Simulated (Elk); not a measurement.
# CrBr2: spin-resolved bands and density of states

Wanted: the exchange-split electronic structure of CrBr2.

Main program and level: Elk 11.2.3 (patched build); PBE with U = 3.50 eV on Cr d; all-electron APW+lo, Dirac cores, scalar-relativistic bands.

### Step 1. The starting structure

It takes space group C2/m (No. 12, monoclinic). Conventional cell: a = 7.489 Å, b = 3.662 Å, c = 6.507 Å, α = 90.00°, β = 96.41°, γ = 90.00°. Nearest to Cr lie 6 Br at 2.55 to 3.20 Å. Br has 3 Cr at 2.55 to 3.20 Å nearest. Farther neighbours and most contacts between anions are not listed.

The cell comes from a database of computed structures and need not be the stable phase.

### Step 2. The magnetic state

Bands and densities of states are read from a converged potential, so the magnetic state comes first.

This is the lowest of the starts that converged (antiferro q=(0,1/2,0) +-). Its cell is doubled, so bands are folded, the special points are those of the doubled cell and densities of states count per doubled cell.

Moments are seeded by fields in the spheres (the last three columns under atoms), set against the wanted direction and reduced each loop.

Input file elk.in:

```
tasks
  0

xctype
  20

rgkmax
  7.0

nempty
  8

swidth
  0.001837

reducebf
  0.6

epsengy
  1e-05

maxscl
  100

lmaxi
  3

spinpol
  .true.

sppath
  './'

avec
  7.07639883738 -3.46019246913 0.00000000000
  14.15279767475 6.92038493825 0.00000000000
  -1.37354176451 0.00000000000 12.21886707662

atoms
  2
  'Cr.in'
  2
  0.0000000000 0.0000000000 0.0000000000   0.000000 0.000000 -0.300000
  0.0000000000 0.5000000000 0.0000000000   0.000000 0.000000 0.300000
  'Br.in'
  4
  0.6457740000 0.3228870000 0.2332280000   0.000000 0.000000 0.000000
  0.6457740000 0.8228870000 0.2332280000   0.000000 0.000000 0.000000
  0.3542260000 0.1771130000 0.7667720000   0.000000 0.000000 0.000000
  0.3542260000 0.6771130000 0.7667720000   0.000000 0.000000 0.000000

ngridk
  10 5 6

dft+u
  1 1
  1 2 0.128623 0.000000
```

Started as:

```bash
OMP_NUM_THREADS=4 elk
```

Numbers of over 12 decimals in the logs are rounded to 6 here.

Output:

```text
Warning(init1): few empty states an atom for a second variation :    8.000000000
 they are its basis, with spin, DFT+U, afieldc (12 by default), in Hartree-Fock and RDMFT; 30 and more for pressures
Warning(gndstate): forces or DFT+U at lmaxo under 8 : 6
  [figures from our tests cut]: type lmaxo 8 and lmaxapw 10

--- INFO.OUT ---
┌─────────────────────────┐
│ Elk code version 11.2.3 │
└─────────────────────────┘

All units are atomic (Hartree, Bohr, etc.)

┌─────────────────────────────────────────────────┐
│ Ground-state run starting from atomic densities │
└─────────────────────────────────────────────────┘

Lattice vectors :
   7.076398837      -3.460192469       0.000000000
   14.15279767       6.920384938       0.000000000
  -1.373541765       0.000000000       12.21886708

Species : 1 (Cr)
 parameters loaded from : Cr.in
 name : chromium
 nuclear charge    :   -24.00000000
 electronic charge :    24.00000000
 atomic mass :    94783.09202
 muffin-tin radius :    2.379756054
 number of radial points in muffin-tin :    993
 inner part over the whole radius :   0.9882574539E-02
 number on inner part of muffin-tin    :    699
 approximate nuclear radius :   0.6987106690E-04
 number of mesh points to nuclear radius :    328
 atomic positions (lattice), magnetic fields (Cartesian) :
  1 :   0.00000000  0.00000000  0.00000000    0.00000000  0.00000000 -0.30000000
  2 :   0.00000000  0.50000000  0.00000000    0.00000000  0.00000000  0.30000000

Species : 2 (Br)
 parameters loaded from : Br.in
 name : bromine
 nuclear charge    :   -35.00000000
 electronic charge :    35.00000000
 atomic mass :    145656.0816
 muffin-tin radius :    2.379756054
 number of radial points in muffin-tin :    993
 inner part over the whole radius :   0.9958642376E-02
 number on inner part of muffin-tin    :    703
 approximate nuclear radius :   0.7858070945E-04
 number of mesh points to nuclear radius :    344
 atomic positions (lattice), magnetic fields (Cartesian) :
  1 :  -0.35422600  0.32288700  0.23322800    0.00000000  0.00000000  0.00000000
  2 :  -0.35422600 -0.17711300  0.23322800    0.00000000  0.00000000  0.00000000
  3 :   0.35422600  0.17711300 -0.23322800    0.00000000  0.00000000  0.00000000
  4 :   0.35422600 -0.32288700 -0.23322800    0.00000000  0.00000000  0.00000000

Total number of atoms per unit cell :    6
Total muffin-tin volume :    338.7171456
 ratio of muffin-tin to unit cell volume :   0.2830307943

Spin treatment :
 spin-polarised
 global magnetic field (Cartesian) :    0.000000000       0.000000000       0.000000000
 collinear magnetisation in z-direction

Number of Bravais lattice symmetries :    2
Number of crystal symmetries         :    2
Crystal has inversion symmetry
Real symmetric eigensolver will be used

k-point grid :     10     5     6
k-point offset :    0.000000000       0.000000000       0.000000000
k-point set is reduced with full crystal symmetry group
Total number of k-points :      152

Muffin-tin radius times maximum |G+k| :    7.000000000
 using average radius
Maximum |G+k| for APW functions       :    2.941477967
Maximum (1/2)|G+k|²                   :    4.326146314
Maximum |G| for potential and density :    12.00000000
Constant for pseudocharge density :    7
 order of it for each species :   14  14
 order of it for pair densities of each species (exact exchange by exxq0 0: 14) :   10  10
Radial integration step length :    1

G-vector grid sizes :     32    63    48
Number of G-vectors :    34873

Maximum angular momentum used for
 APW functions            :    8
 outer part of muffin-tin :    6
 inner part of muffin-tin :    3

Number of empty states         :     48
Total number of valence states :    194
Total number of core states    :     92

Third-order local-orbitals added for an l without core states : T
Total number of local-orbitals :    126

Exchange-correlation functional :     20     0     0
 Perdew-Burke-Ernzerhof, Phys. Rev. Lett. 77, 3865 (1996)
 gradient requirement :    1
 generalised gradient approximation (GGA)

DFT+U calculation
 fully localised limit (FLL)
 see Phys. Rev. B 52, R5467 (1995)
 species : 1 (Cr), l = 2, U =   0.12862300, J =   0.00000000

Smearing type :    3
 Fermi-Dirac
Smearing width :   0.1837000000E-02
Effective electronic temperature (K) :    580.0787206

Mixing type :    3
 Broyden mixing, J. Phys. A: Math. Gen. 17, L317 (1984)

Kohn-Sham potential initialised from atomic data

┌──────────────────────────────┐
│ Self-consistent loop started │
└──────────────────────────────┘

┌─────────────────┐
│ Loop number : 1 │
└─────────────────┘

Energies :
 Fermi                       :     0.67292644215607E-01
 sum of occupied eigenvalues :     -7314.1784898033
 electron kinetic            :      12809.699378904
 core electron kinetic       :      11670.091736313
 Coulomb                     :     -24872.858521863
 Coulomb potential           :     -19514.496160149
 nuclear-nuclear             :     -1347.1173797894
 electron-nuclear            :     -27562.281503120
 Hartree                     :      4036.5403610463
 Madelung                    :     -15115.610441789
 xc potential                :     -609.10221556919
 xc effective B-field        :    -0.406170
 external B-field            :      0.000000
 exchange                    :     -457.15398562938
 correlation                 :     -8.959634
 DFT+U                       :     0.331024
 electron entropic           :    -0.42991280690204E-03
 total energy                :     -12528.942168418
 (external B-field energy excluded from total)

Density of states at Fermi energy :    29.94347051
 (states/Hartree/unit cell)

Estimated indirect band gap :   0.7036200576E-02
 from k-point 112 to k-point 118
Estimated direct band gap   :   0.9443692804E-02
 at k-point 22

Charges :
 core                        :    92.00000000
 valence                     :    96.00000000
 interstitial                :    9.815179331
 muffin-tins (core leakage)
  species : 1 (Cr)
   atom 1                    :    21.96849670     ( -0.2229967091E-06)
   atom 2                    :    21.96918519     ( -0.2229967091E-06)
  species : 2 (Br)
   atom 1                    :    33.56172418     (  0.2635938355E-04)
   atom 2                    :    33.56184521     (  0.2635938354E-04)
   atom 3                    :    33.56184521     (  0.2635938354E-04)
   atom 4                    :    33.56172418     (  0.2635938355E-04)
 total in muffin-tins        :    178.1848207
 total calculated charge     :    188.0002711
 total charge                :    188.0000000
 error                       :   0.2711075808E-03

Moments :
 interstitial                :  -0.1571482549E-03
 muffin-tins
  species : 1 (Cr)
   atom 1                    :    3.131802935
   atom 2                    :   -3.131986075
  species : 2 (Br)
   atom 1                    :  -0.2181959433E-01
   atom 2                    :   0.2176769266E-01
   atom 3                    :   0.2176769266E-01
   atom 4                    :  -0.2181959433E-01
 total in muffin-tins        :  -0.2869432659E-03
 total moment                :  -0.4440915207E-03

[... earlier loops left out ...]

┌──────────────────┐
│ Loop number : 23 │
└──────────────────┘

Energies :
 Fermi                       :     0.88715740969882E-01
 sum of occupied eigenvalues :     -7297.5328612693
 electron kinetic            :      12816.267981728
 core electron kinetic       :      11668.818387897
 Coulomb                     :     -24878.125601001
 Coulomb potential           :     -19506.416927397
 nuclear-nuclear             :     -1347.1173797894
 electron-nuclear            :     -27580.713384727
 Hartree                     :      4049.7051635149
 Madelung                    :     -15124.917137303
 xc potential                :     -606.83737542330
 xc effective B-field        :    -0.546539
 external B-field            :      0.000000
 exchange                    :     -458.00348243587
 correlation                 :     -8.958233
 DFT+U                       :     0.426502
 electron entropic           :    -0.44428275781409E-11
 total energy                :     -12528.392832575
 (external B-field energy excluded from total)

Density of states at Fermi energy :   0.5399020826E-07
 (states/Hartree/unit cell)

Estimated indirect band gap :   0.8381868966E-01
 from k-point 148 to k-point 118
Estimated direct band gap   :   0.8683247848E-01
 at k-point 118

Charges :
 core                        :    92.00000000
 valence                     :    96.00000000
 interstitial                :    9.213869235
 muffin-tins (core leakage)
  species : 1 (Cr)
   atom 1                    :    22.43427686     ( -0.2229973344E-06)
   atom 2                    :    22.43427704     ( -0.2229970253E-06)
  species : 2 (Br)
   atom 1                    :    33.47939415     (  0.2647025336E-04)
   atom 2                    :    33.47939428     (  0.2647025371E-04)
   atom 3                    :    33.47939428     (  0.2647025371E-04)
   atom 4                    :    33.47939415     (  0.2647025336E-04)
 total in muffin-tins        :    178.7861308
 total calculated charge     :    188.0007236
 total charge                :    188.0000000
 error                       :   0.7235500244E-03

Moments :
 interstitial                :   0.3299140223E-05
 muffin-tins
  species : 1 (Cr)
   atom 1                    :    3.688027260
   atom 2                    :   -3.688029014
  species : 2 (Br)
   atom 1                    :  -0.1014988158E-01
   atom 2                    :   0.1014910713E-01
   atom 3                    :   0.1014910713E-01
   atom 4                    :  -0.1014988158E-01
 total in muffin-tins        :  -0.3302147600E-05
 total moment                :  -0.3007376833E-08

┌──────────────────────────────┐
│ Self-consistent loop stopped │
└──────────────────────────────┘

Warning : forces or DFT+U at lmaxo under 8 : 6

Wrote STATE.OUT
```

Wall time 46 min (4 threads of Arm Neoverse V1, shared host); peak memory 0.78 GiB.

Spin moment in the muffin-tin sphere by atom:

| atom | spin moment in the muffin-tin sphere (μB) |
| --- | --- |
| Cr1 | 3.69 |
| Cr2 | -3.69 |
| Br3 | -0.01 |
| Br4 | 0.01 |
| Br5 | 0.01 |
| Br6 | -0.01 |

This step gave:

- density of states at the Fermi level: 1.98e-9 states/eV/cell
- moment between the spheres: 0 μB
- magnetization: 0 μB
- final state: antiferromagnetic

### Step 3. Bands and density of states

The potential is kept. Point names follow a standard table for this cell's lattice and can differ from other conventions. The density of states is interpolated from the levels on the mesh (so its value at the Fermi level can differ from the smeared one of the ground-state run), and the bands are solved anew along a path of special points.

Edit elk.in of step 2 so:

```diff
@@ -1,3 +1,7 @@
 tasks
-  0
+  10
+  20
+  15
+  33
+  73
 
@@ -42,4 +46,4 @@
   2
-  0.0000000000 0.0000000000 0.0000000000   0.000000 0.000000 -0.300000
-  0.0000000000 0.5000000000 0.0000000000   0.000000 0.000000 0.300000
+  0.0000000000 0.0000000000 0.0000000000   0.000000 0.000000 -0.000300
+  0.0000000000 0.5000000000 0.0000000000   0.000000 0.000000 0.000300
   'Br.in'
@@ -57 +61,22 @@
   1 2 0.128623 0.000000
+
+wplot
+  300 60 1
+  -0.35000 0.25000
+
+plot1d
+  7 84
+  0.00000000 0.00000000 0.00000000
+  0.00000000 -0.50000000 0.00000000
+  0.00000000 0.00000000 0.50000000
+  0.00000000 0.00000000 0.00000000
+  -0.50000000 -0.50000000 0.00000000
+  -0.50000000 -1.00000000 0.50000000
+  0.00000000 0.00000000 0.00000000
+
+plot3d
+  0 0 0
+  1 0 0
+  0 1 0
+  0 0 1
+  21 42 33
```

Started as:

```bash
OMP_NUM_THREADS=4 elk
```

Output:

```text
┌─────────────────────────────────┐
│ Elk code version 11.2.3 started │
└─────────────────────────────────┘

Info(readinput): the functional depends on the density's gradient
 muffin-tin radial points multiplied by    2.00000
 (not where nrmtscf is given)

┌───────────────────┐
│ Current task : 10 │
└───────────────────┘
Info(checkmt): changed muffin-tin radius of species 1 (Cr) from   2.4000 to   2.3798
Info(checkmt): changed muffin-tin radius of species 2 (Br) from   2.4000 to   2.3798

Info(writedos):
 Total density of states written to TDOS.OUT

 Partial density of states written to PDOS_Sss_Aaaaa.OUT
 for all species and atoms

 Spin-quantisation axis :    0.000000000       0.000000000       1.000000000

 Eigenvalues of a random matrix symmetrised with the site
 symmetries in the Yₗₘ basis written to ELMIREP.OUT for all
 species and atoms. Degenerate eigenvalues correspond to
 irreducible representations of each site symmetry group

 Interstitial density of states written to IDOS.OUT

 Fermi energy is at zero in plots

 DOS units are states/Hartree/unit cell

┌───────────────────┐
│ Current task : 20 │
└───────────────────┘

Info(bandstr):
 Band structure plot written to BAND.OUT

 Fermi energy is at zero in plot

 Vertex location lines written to BANDLINES.OUT

┌───────────────────┐
│ Current task : 15 │
└───────────────────┘

Warning(init1): few empty states an atom for a second variation :    8.000000000
 they are its basis, with spin, DFT+U, afieldc (12 by default), in Hartree-Fock and RDMFT; 30 and more for pressures

Info(writelsj):
 muffin-tin L, S and J expectation values written to LSJ.OUT

┌───────────────────┐
│ Current task : 33 │
└───────────────────┘

Info(rhoplot): 3D density plot written to RHO3D.OUT

┌───────────────────┐
│ Current task : 73 │
└───────────────────┘

Info(vecplot):
 3D magnetisation density written to MAG3D.OUT

┌──────────────────┐
│ Elk code stopped │
└──────────────────┘
```

Elapsed: 4 min, on 4 threads; peak memory 0.77 GiB; 13 min of CPU time.

The electronic bands at the labelled points (eV, zero at the Fermi level; # counts the bands kept):

| point | up #14 | up #15 | up #16 | up #17 | down #14 | down #15 | down #16 | down #17 |
| --- | --- | --- | --- | --- | --- | --- | --- | --- |
| Γ | -2.15 | -1.84 | -1.14 | 1.59 | -2.15 | -1.84 | -1.14 | 1.59 |
| halfway | -2.17 | -1.73 | -1.12 | 1.46 | -2.17 | -1.73 | -1.12 | 1.46 |
| X | -2.16 | -1.68 | -1.10 | 1.37 | -2.16 | -1.68 | -1.10 | 1.37 |
| halfway | -2.10 | -1.72 | -1.14 | 1.36 | -2.10 | -1.72 | -1.14 | 1.36 |
| Y | -2.24 | -1.87 | -1.15 | 1.65 | -2.24 | -1.87 | -1.15 | 1.65 |
| halfway | -2.23 | -1.85 | -1.15 | 1.62 | -2.23 | -1.85 | -1.15 | 1.62 |
| Γ | -2.15 | -1.84 | -1.14 | 1.59 | -2.15 | -1.84 | -1.14 | 1.59 |
| halfway | -1.92 | -1.86 | -1.35 | 1.36 | -1.92 | -1.86 | -1.35 | 1.36 |
| Z | -2.09 | -1.95 | -1.18 | 1.18 | -2.09 | -1.95 | -1.17 | 1.18 |
| halfway | -2.11 | -1.92 | -1.15 | 1.37 | -2.11 | -1.92 | -1.15 | 1.37 |
| R | -2.13 | -1.86 | -1.17 | 1.58 | -2.13 | -1.86 | -1.17 | 1.58 |
| 0.47 of the way | -1.91 | -1.82 | -1.42 | 1.59 | -1.91 | -1.82 | -1.42 | 1.59 |
| Γ | -2.15 | -1.84 | -1.14 | 1.59 | -2.15 | -1.84 | -1.14 | 1.59 |

The density of states has structure finer than the step of the table below, so its rows give means over 1 eV, whole bins alone (the curve runs from -9.52 to 6.75 eV). Peaks (eV: height): up = down -3.5: 6.43, -3.0: 6.73, -1.9: 5.70, 3.6: 7.66; Cr1 d up -3.5: 1.37, -1.9: 3.57, -1.3: 2.56, 1.5: 2.08; Cr1 d down 3.6: 5.23, 3.9: 3.18; Br3 p up -4.5: 0.643, -3.5: 0.875, -3.0: 1.07, -1.9: 0.435; Br3 p down -4.5: 0.685, -3.6: 0.780, -3.0: 0.948, -1.2: 0.551.

Density of states against energy, zero at the Fermi level; means over each step; values in states/eV/cell:

| energy (eV) | up = down | Cr1 d up | Cr1 d down | Br3 p up | Br3 p down |
| --- | --- | --- | --- | --- | --- |
| -6 | 4.6e-4 | 2.3e-5 | 0 | 5.4e-5 | 5.6e-5 |
| -5 | 2.45 | 0.203 | 0.0167 | 0.294 | 0.301 |
| -4 | 4.30 | 0.542 | 0.0469 | 0.529 | 0.582 |
| -3 | 4.93 | 0.688 | 0.103 | 0.757 | 0.640 |
| -2 | 3.32 | 1.82 | 0.0134 | 0.260 | 0.218 |
| -1 | 1.000 | 0.570 | 0.00415 | 0.0167 | 0.122 |
| 0 | 0 | 0 | 0 | 0 | 0 |
| 1 | 0.690 | 0.479 | 0.00116 | 0.0275 | 0.0274 |
| 2 | 0.310 | 0.212 | 4.8e-4 | 0.0149 | 0.0148 |
| 3 | 1.60 | 0.0129 | 0.985 | 0.0137 | 0.0133 |
| 4 | 3.82 | 0.0174 | 2.43 | 0.0595 | 0.0443 |
| 5 | 2.26 | 0.0173 | 0.204 | 0.0524 | 0.0642 |
| 6 | 1.52 | 0.00726 | 0.138 | 0.0406 | 0.0395 |

### Step 4. Summary of results

```
state          : antiferromagnetic
largest moment : 3.69 μB
```

Right at the Fermi level (the table gives means over its steps) the density of states is 0 states/eV a cell for spin up and 0 for spin down: a gap in both channels. Within the window shown, the centres of the Cr1 d states of the two spins lie 5.3 eV apart, a rough measure of the splitting of the spins, to which the U adds. The state is the lowest of the starts that converged. These are Kohn–Sham levels without spin–orbit coupling. With a GGA and lmaxo under 10 this build's totals carry angular errors that reach some ten meV an atom in oxides, so smaller differences are in doubt.

[Logs and program files are shortened in this print: banners, set-up blocks, solver, clock and traceback lines can be left out without a mark of their own.]

[Logs are printed without paths, hosts, clocks, repeated set-up lines and the standing remarks that a program may print on its own settings, such as how far it seeks lower states.]

[Hosts, paths, dates, database ids (printed as entryN), source tags and the programs' standing remarks are cut or masked in the printed files.]

[Where a cell is said to come from a database of computed structures, the database is the Materials Project.]
